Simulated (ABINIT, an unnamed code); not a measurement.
# A GW run on MgO (P6_3/mmc) in ABINIT, with inputs changed

A base run on MgO (P6_3/mmc), then changed inputs.

Main program and level: ABINIT 10.8.3; LDA and many-body steps on it, plane waves.

**1. Set-up**

It takes space group P6_3/mmc (No. 194, hexagonal). Conventional cell: a = 3.486 Å, b = 3.486 Å, c = 4.178 Å, α = 90.00°, β = 90.00°, γ = 120.00°. Mg has 5 O at 2.01 to 2.09 Å nearest. Nearest to O lie 5 Mg at 2.01 to 2.09 Å. Farther neighbours and most contacts between anions are not listed.

The cell and positions are those that the Materials Project relaxed with its own functionals (PBE, PBE+U or r2SCAN), kept fixed. This is not the form that MgO usually takes at ambient conditions.

**2. Screening, 3×3×4 mesh, 45 bands, screening to 114.3 eV**

This step: ABINIT 10.8.3; RPA screening on LDA, plane waves, norm-conserving pseudopotentials.

The RPA dielectric matrix is built and inverted for each q.

Contents of run.abi:

```
acell 3*1.0 Angstrom
rprim 
  3.486377862706 0.000000000024 0.000000000000
  -1.743188931373 3.019291796283 0.000000000000
  0.000000000000 0.000000000000 4.178041220000
ntypat 2
znucl 12 8
natom 4
typat 1 1 2 2
xred 
  0.666666666667 0.333333333333 0.750000000000
  0.333333333333 0.666666666667 0.250000000000
  0.666666666667 0.333333333333 0.250000000000
  0.333333333333 0.666666666667 0.750000000000
pp_dirpath "pseudos"
pseudos "Mg.upf, O.upf"
ecut 38
ngkpt 3 3 4
nshiftk 1
shiftk 0 0 0
kptopt 1
chksymbreak 0
istwfk *1
occopt 1
irdwfk 1
optdriver 3
nband 45
ecuteps 4.2
inclvkb 2
awtr 1
symchi 1
indata_prefix "in"
outdata_prefix "out"
tmpdata_prefix "tmp"
```

Run with:

```
$ OMP_NUM_THREADS=1 mpirun -n 4 abinit run.abi > log
```

Output:

```text
.Version 10.8.3 of ABINIT. v10.8.2 released Aug 2026.

 Symmetries : space group P6_3/m m c (#194); Bravais hP (primitive hexag.)
[... echo of the input left out ...]
== DATASET  1 ==================================================================
-   mpi_nproc: 4, omp_nthreads: 1 (-1 if OMP is not activated)

--- !DatasetInfo
iteration_state: {dtset: 1, }
dimensions: {natom: 4, nkpt: 9, mband: 45, nsppol: 1, nspinor: 1, nspden: 1, mpw: 3333, }
cutoff_energies: {ecut:  38.0, pawecutdg:  -1.0, }
electrons: {nelect:   3.20000000E+01, charge:   0.00000000E+00, occopt:   1.00000000E+00, tsmear:   1.00000000E-02, }

 SCREENING: Calculation of the susceptibility and dielectric matrices

 Based on a program developped by R.W. Godby, V. Olevano, G. Onida, and L. Reining.
 Incorporated in ABINIT by V. Olevano, G.-M. Rignanese, and M. Torrent.
.Using double precision arithmetic ; gwpc =  8

[... cell and pseudopotentials left out ...]
--------------------------------------------------------------------------------

 ==== K-mesh for the wavefunctions ====
 Number of points in the irreducible wedge :     9
[... list of points left out ...]
 Together with 24 symmetry operations and time-reversal symmetry
 yields    36 points in the full Brillouin Zone.

 ==== Q-mesh for the screening function ====
 Number of points in the irreducible wedge :     9
[... list of points left out ...]
 Together with 24 symmetry operations and time-reversal symmetry
 yields    36 points in the full Brillouin Zone.

 setmesh: FFT mesh size selected  =    24x   24x   30
          total number of points  =        17280

 vcoul_init : cutoff-mode = AUXILIARY_FUNCTION
 q-points for optical limit:   1
     1)      0.000010    0.000020    0.000030

- screening: taking advantage of time-reversal symmetry
- Maximum band index for partially occupied states nbvw = 16
- Remaining bands to be divided among processors   nbcw = 29
- Number of bands treated by each node ~7

 Number of electrons calculated from density =   32.0000; Expected =   32.0000
 average of density, n =  0.107820
 r_s =    1.3034
 omega_plasma =   31.6742 [eV]

 calculating chi0 at frequencies [eV] :
  1    0.000000E+00    0.000000E+00
  2    0.000000E+00    3.167424E+01

--------------------------------------------------------------------------------
  q-point number  1        q = ( 0.000000, 0.000000, 0.000000) [r.l.u.]
--------------------------------------------------------------------------------
[... chi0 elements left out ...]
 For q-point:  0.000010 0.000020 0.000030
  dielectric constant =   2.9814
  dielectric constant without local fields =   3.1878

  Average fulfillment of the sum rule on Im[epsilon] for q-point    1 :     26.77  [%]
[... wings left out ...]
  q-point number  2        q = ( 0.333333, 0.000000, 0.000000) [r.l.u.]
--------------------------------------------------------------------------------
[... chi0 elements left out ...]
  Average fulfillment of the sum rule on Im[epsilon] for q-point    2 :     36.00  [%]

 [... 7 further q-points ...]
```

Elapsed: 9.5 s, on 4 MPI ranks of Arm Neoverse V1, shared host; peak memory 0.58 GiB.

Numbers from this step:

| Item | Value |
| --- | --- |
| ε∞ with local fields, on this mesh, along the program's q direction | 2.981 |
| the same without local fields | 3.188 |
| plasma frequency | 31.67 eV |
| plane waves in the screening matrix | 109 |

Local fields lower ε∞ by 6 %. On a Γ-centred mesh this coarse the value itself is usually too large, while a short band sum pulls it down.

**3. Base**

The self-energy is evaluated for the states that the input lists, and the levels follow from it, in one-shot runs by the linearised quasiparticle equation.

This step: G0W0 on LDA, plane waves, norm-conserving pseudopotentials.

run.abi: that of step 2 with these lines changed.

```diff
@@ -25,8 +25,15 @@
 irdwfk 1
-optdriver 3
+optdriver 4
 nband 45
+gwcalctyp 0
+ecutsigx 38
+symsigma 1
+nkptgw 1
+kptgw 
+  0.0000000000 0.0000000000 0.0000000000
+bdgw 
+  14 18
 ecuteps 4.2
-inclvkb 2
-awtr 1
-symchi 1
+irdscr 1
+ppmodel 1
 indata_prefix "in"
```

Output:

```text
.Version 10.8.3 of ABINIT. v10.8.2 released Aug 2026.

 Symmetries : space group P6_3/m m c (#194); Bravais hP (primitive hexag.)
[... echo of the input left out ...]
== DATASET  1 ==================================================================
-   mpi_nproc: 4, omp_nthreads: 1 (-1 if OMP is not activated)

--- !DatasetInfo
iteration_state: {dtset: 1, }
dimensions: {natom: 4, nkpt: 9, mband: 45, nsppol: 1, nspinor: 1, nspden: 1, mpw: 3333, }
cutoff_energies: {ecut:  38.0, pawecutdg:  -1.0, }
electrons: {nelect:   3.20000000E+01, charge:   0.00000000E+00, occopt:   1.00000000E+00, tsmear:   1.00000000E-02, }

 SIGMA: Calculation of the GW corrections

 Based on a program developped by R.W. Godby, V. Olevano, G. Onida, and L. Reining.
 Incorporated in ABINIT by V. Olevano, G.-M. Rignanese, and M. Torrent.
.Using double precision arithmetic ; gwpc =  8

[... cell and pseudopotentials left out ...]
--------------------------------------------------------------------------------

 ==== K-mesh for the wavefunctions ====
 Number of points in the irreducible wedge :     9
[... list of points left out ...]
 Together with 24 symmetry operations and time-reversal symmetry
 yields    36 points in the full Brillouin Zone.

 ==== Q-mesh for screening function ====
 Number of points in the irreducible wedge :     9
[... list of points left out ...]
 Together with 24 symmetry operations and time-reversal symmetry
 yields    36 points in the full Brillouin Zone.

 vcoul_init : cutoff-mode = AUXILIARY_FUNCTION
 q-points for optical limit:   1
     1)      0.000010    0.000020    0.000030
 setmesh: FFT mesh size selected  =    36x   36x   48
          total number of points  =        62208

 Number of electrons calculated from density =   32.0000; Expected =   32.0000
 average of density, n =  0.107820
 r_s =    1.3034
 omega_plasma =   31.6742 [eV]

 === KS Band Gaps ===
  >>>> For spin  1
   Minimum direct gap =   3.3664 [eV], located at k-point      :   0.0000  0.0000  0.0000
   Fundamental gap    =   3.3664 [eV], Top of valence bands at :   0.0000  0.0000  0.0000
                                       Bottom of conduction at :   0.0000  0.0000  0.0000
 SIGMA fundamental parameters:
 PLASMON POLE MODEL  1
 number of plane-waves for SigmaX                 3327
 number of plane-waves for SigmaC and W            109
 number of plane-waves for wavefunctions          3327
 number of bands                                    45
 number of independent spin polarizations            1
 number of spinorial components                      1
 number of k-points in IBZ                           9
 number of q-points in IBZ                           9
 number of symmetry operations                      24
 number of k-points in BZ                           36
 number of q-points in BZ                           36
 number of frequencies for dSigma/dE                 9
 frequency step for dSigma/dE [eV]                0.25
 number of omega for Sigma on real axis              0
 max omega for Sigma on real axis  [eV]           0.00
 zcut for avoiding poles [eV]                     0.10

 EPSILON^-1 parameters (SCR file):
 dimension of the eps^-1 matrix on file            109
 dimension of the eps^-1 matrix used               109
 number of plane-waves for wavefunctions          3327
 number of bands                                    45
 number of q-points in IBZ                           9
 number of frequencies                               2
 number of real frequencies                          1
 number of imag frequencies                          1

 matrix elements of self-energy operator (all in [eV])

 Perturbative Calculation

--- !SelfEnergy_ee
iteration_state: {dtset: 1, }
kpoint     : [   0.000,    0.000,    0.000, ]
spin       : 1
KS_gap     :    3.366
QP_gap     :    5.530
Delta_QP_KS:    2.163
data: !SigmaeeData |
     Band     E0 <VxcDFT>   SigX SigC(E0)      Z dSigC/dE  Sig(E)    E-E0       E
       14   2.123 -18.920 -24.451   4.478   0.801  -0.249 -19.763  -0.843   1.280
       15   2.123 -18.920 -24.451   4.478   0.801  -0.249 -19.763  -0.843   1.280
       16   2.920 -19.927 -25.206   4.413   0.804  -0.244 -20.623  -0.696   2.224
       17   6.286 -11.373  -6.894  -2.773   0.859  -0.164  -9.907   1.467   7.753
       18  12.186 -10.863  -5.032  -3.418   0.865  -0.156  -8.776   2.086  14.273

== END DATASET(S) ==============================================================
================================================================================

 -outvars: echo values of variables after computation  --------
           etotal      0.0000000000E+00
            nband          45
             nkpt           9
          spgroup         194
 [... the other variables as echoed above ...]

 Calculation completed.
```

Elapsed: 2.7 s, on 4 MPI ranks; peak memory 0.15 GiB.

Numbers from this step:

```
G0W0 gap on the points computed              : 5.529 eV
starting gap on the mesh                     : 3.366 eV
k of the valence top                         : 0, 0, 0
k of the conduction bottom                   : 0, 0, 0
Z at the valence top                         : 0.804
Z at the conduction bottom                   : 0.859
least direct G0W0 gap on the computed points : 5.529 eV
```

The gap on the mesh goes from 3.37 eV to 5.53 eV, a correction of +2.16 eV.

**4. Smaller part of the screening matrix**

run.abi: that of step 3 with these lines changed.

```diff
@@ -35,3 +35,3 @@
   14 18
-ecuteps 4.2
+ecuteps 1.1
 irdscr 1
```

Output:

```text
.Version 10.8.3 of ABINIT. v10.8.2 released Aug 2026.

 Symmetries : space group P6_3/m m c (#194); Bravais hP (primitive hexag.)
[... echo of the input left out ...]
== DATASET  1 ==================================================================
-   mpi_nproc: 4, omp_nthreads: 1 (-1 if OMP is not activated)

--- !DatasetInfo
iteration_state: {dtset: 1, }
dimensions: {natom: 4, nkpt: 9, mband: 45, nsppol: 1, nspinor: 1, nspden: 1, mpw: 3333, }
cutoff_energies: {ecut:  38.0, pawecutdg:  -1.0, }
electrons: {nelect:   3.20000000E+01, charge:   0.00000000E+00, occopt:   1.00000000E+00, tsmear:   1.00000000E-02, }

 SIGMA: Calculation of the GW corrections

 Based on a program developped by R.W. Godby, V. Olevano, G. Onida, and L. Reining.
 Incorporated in ABINIT by V. Olevano, G.-M. Rignanese, and M. Torrent.
.Using double precision arithmetic ; gwpc =  8

[... cell and pseudopotentials left out ...]
--------------------------------------------------------------------------------

 ==== K-mesh for the wavefunctions ====
 Number of points in the irreducible wedge :     9
[... list of points left out ...]
 Together with 24 symmetry operations and time-reversal symmetry
 yields    36 points in the full Brillouin Zone.

 ==== Q-mesh for screening function ====
 Number of points in the irreducible wedge :     9
[... list of points left out ...]
 Together with 24 symmetry operations and time-reversal symmetry
 yields    36 points in the full Brillouin Zone.

 vcoul_init : cutoff-mode = AUXILIARY_FUNCTION
 q-points for optical limit:   1
     1)      0.000010    0.000020    0.000030
 setmesh: FFT mesh size selected  =    36x   36x   48
          total number of points  =        62208

 Number of electrons calculated from density =   32.0000; Expected =   32.0000
[...]
number of q-points in IBZ                           9
 number of symmetry operations                      24
 number of k-points in BZ                           36
 number of q-points in BZ                           36
 number of frequencies for dSigma/dE                 9
 frequency step for dSigma/dE [eV]                0.25
 number of omega for Sigma on real axis              0
 max omega for Sigma on real axis  [eV]           0.00
 zcut for avoiding poles [eV]                     0.10

 EPSILON^-1 parameters (SCR file):
 dimension of the eps^-1 matrix on file            109
 dimension of the eps^-1 matrix used                21
 number of plane-waves for wavefunctions          3327
 number of bands                                    45
 number of q-points in IBZ                           9
 number of frequencies                               2
 number of real frequencies                          1
 number of imag frequencies                          1

 matrix elements of self-energy operator (all in [eV])

 Perturbative Calculation

--- !SelfEnergy_ee
iteration_state: {dtset: 1, }
kpoint     : [   0.000,    0.000,    0.000, ]
spin       : 1
KS_gap     :    3.366
QP_gap     :    5.961
Delta_QP_KS:    2.594
data: !SigmaeeData |
     Band     E0 <VxcDFT>   SigX SigC(E0)      Z dSigC/dE  Sig(E)    E-E0       E
       14   2.123 -18.920 -24.451   3.684   0.838  -0.193 -20.468  -1.548   0.575
       15   2.123 -18.920 -24.451   3.684   0.838  -0.193 -20.468  -1.548   0.575
       16   2.920 -19.927 -25.206   3.667   0.840  -0.190 -21.281  -1.355   1.565
       17   6.286 -11.373  -6.894  -3.052   0.869  -0.151 -10.134   1.240   7.526
       18  12.186 -10.863  -5.032  -3.426   0.868  -0.152  -8.776   2.087  14.273

== END DATASET(S) ==============================================================
================================================================================

 -outvars: echo values of variables after computation  --------
           etotal      0.0000000000E+00
            nband          45
             nkpt           9
          spgroup         194
 [... the other variables as echoed above ...]

 Calculation completed.
```

Run time: 2.4 s. Hardware: 4 MPI ranks; peak memory 0.14 GiB; 9.4 s of CPU time.

This step gave:

| Quantity | Value |
| --- | --- |
| G0W0 gap on the points computed | 5.961 eV |
| starting gap on the mesh | 3.366 eV |
| k of the valence top | 0, 0, 0 |
| k of the conduction bottom | 0, 0, 0 |
| Z at the valence top | 0.84 |
| Z at the conduction bottom | 0.869 |
| least direct G0W0 gap on the computed points | 5.961 eV |

**5. Contour deformation on a plasmon-pole file**

run.abi: that of step 4 with these lines changed.

```diff
@@ -27,3 +27,3 @@
 nband 45
-gwcalctyp 0
+gwcalctyp 2
 ecutsigx 38
@@ -35,5 +35,4 @@
   14 18
-ecuteps 1.1
+ecuteps 4.2
 irdscr 1
-ppmodel 1
 indata_prefix "in"
```

Output:

```text
.Version 10.8.3 of ABINIT. v10.8.2 released Aug 2026.

 Symmetries : space group P6_3/m m c (#194); Bravais hP (primitive hexag.)
================================================================================
 Values of the parameters that define the memory need of the present run
     intxc =       0    ionmov =       0      iscf =       7    lmnmax =       5
     lnmax =       5     mgfft =      45  mpssoang =       3    mqgrid =    3001
     natom =       4  nloc_mem =       1    nspden =       1   nspinor =       1
    nsppol =       1      nsym =      24    n1xccc =    2501    ntypat =       2
    occopt =       1   xclevel =       1
-    mband =          45        mffmem =           1         mkmem =           3
       mpw =        3333          nfft =       72000          nkpt =           9
================================================================================
  Rough estimation (10% accuracy) of disk space for files :
================================================================================

--------------------------------------------------------------------------------
------------- Echo of variables that govern the present computation ------------
--------------------------------------------------------------------------------
 -outvars: echo values of preprocessed input variables --------
            acell      1.8897261259E+00  1.8897261259E+00  1.8897261259E+00 Bohr

             bdgw          14      18
      chksymbreak           0
             ecut      3.80000000E+01 Hartree
          ecuteps      4.20000000E+00 Hartree
         ecutsigx      3.80000000E+01 Hartree
          ecutwfn      3.80000000E+01 Hartree
-          fftalg         312
        gwcalctyp           2
           irdscr           1
           irdwfk           1

[...]
setmesh: FFT mesh size selected  =    36x   36x   48
          total number of points  =        62208

 Number of electrons calculated from density =   32.0000; Expected =   32.0000
 average of density, n =  0.107820
 r_s =    1.3034
 omega_plasma =   31.6742 [eV]

 === KS Band Gaps ===
  >>>> For spin  1
   Minimum direct gap =   3.3664 [eV], located at k-point      :   0.0000  0.0000  0.0000
   Fundamental gap    =   3.3664 [eV], Top of valence bands at :   0.0000  0.0000  0.0000
                                       Bottom of conduction at :   0.0000  0.0000  0.0000
 SIGMA fundamental parameters:
 CONTOUR DEFORMATION
 number of plane-waves for SigmaX                 3327
 number of plane-waves for SigmaC and W            109
 number of plane-waves for wavefunctions          3327
 number of bands                                    45
 number of independent spin polarizations            1
 number of spinorial components                      1
 number of k-points in IBZ                           9
 number of q-points in IBZ                           9
 number of symmetry operations                      24
 number of k-points in BZ                           36
 number of q-points in BZ                           36
 number of frequencies for dSigma/dE                 9
 frequency step for dSigma/dE [eV]                0.25
 number of omega for Sigma on real axis              0
 max omega for Sigma on real axis  [eV]           0.00
 zcut for avoiding poles [eV]                     0.10

 EPSILON^-1 parameters (SCR file):
 dimension of the eps^-1 matrix on file            109
 dimension of the eps^-1 matrix used               109
 number of plane-waves for wavefunctions          3327
 number of bands                                    45
 number of q-points in IBZ                           9
 number of frequencies                               2
 number of real frequencies                          1
 number of imag frequencies                          1

 matrix elements of self-energy operator (all in [eV])

 Perturbative Calculation

--- !ERROR
message: |
    Fatal error

--- !ERROR
message: |
    Fatal error

--- from the log ---
Fatal error
```

Elapsed: 2.2 s, on 4 MPI ranks; peak memory 0.14 GiB.

The run stopped with an error after 2.2 s.

The fault put into this input: contour deformation on a plasmon-pole file.

**6. The runs together**

Times are wall times on 4 MPI ranks of Arm Neoverse V1, shared host, good to a factor of about two. A run's time includes the screening step that it read.

```csv
run,mesh,bands,screening cutoff (eV),DFT gap (eV),gap on the mesh (eV),direct (eV),ε∞ used,time
base,3×3×4,45,114.3,3.366,5.529,5.529,2.98,12 s
smaller part of the screening matrix,3×3×4,45,29.9,3.366,5.961,5.961,2.98,12 s
```

**7. Results**

- base: 5.529 eV
- smaller part of the screening matrix: 5.961 eV
- known limits: not at the basis limit; coarse k mesh

Smaller part of the screening matrix: +0.432 eV against base (keys changed: ecuteps). Bands and cutoff are finite, so the gap is not at the basis limit. The miss can reach some tenths of an eV and take either sign; the mesh is an error of its own. In the G0W0 runs levels were corrected at 1 k point alone, so a gap called «on the mesh» is the least over those, and an edge elsewhere would be missed. The 3×3×4 mesh is coarse for this cell, which bears on the long-range parts of exchange and screening.

[Paths, hosts, dates, memory and timing lines, banners, echoed tables and standing remarks are left out of the program output.]

[Logs are printed without paths, hosts, clocks, repeated set-up lines and the standing remarks that a program may print on its own settings, such as how far it seeks lower states.]

[Runs of the session that timed out or met a known fault of the program may be left out.]

[Hosts, paths, dates, database ids (printed as entryN), source tags and the programs' standing remarks are cut or masked in the printed files.]

[G0W0 gaps are taken among the corrected bands and points alone; a level outside them can change the order at an edge.]

[Where the unnamed code stands beside ABINIT at settings called matched, ABINIT's density can come from a denser mesh and the files from another edition; pairs whose starting gaps differed by over 0.03 eV were left out, so agreement reads better than it is.]
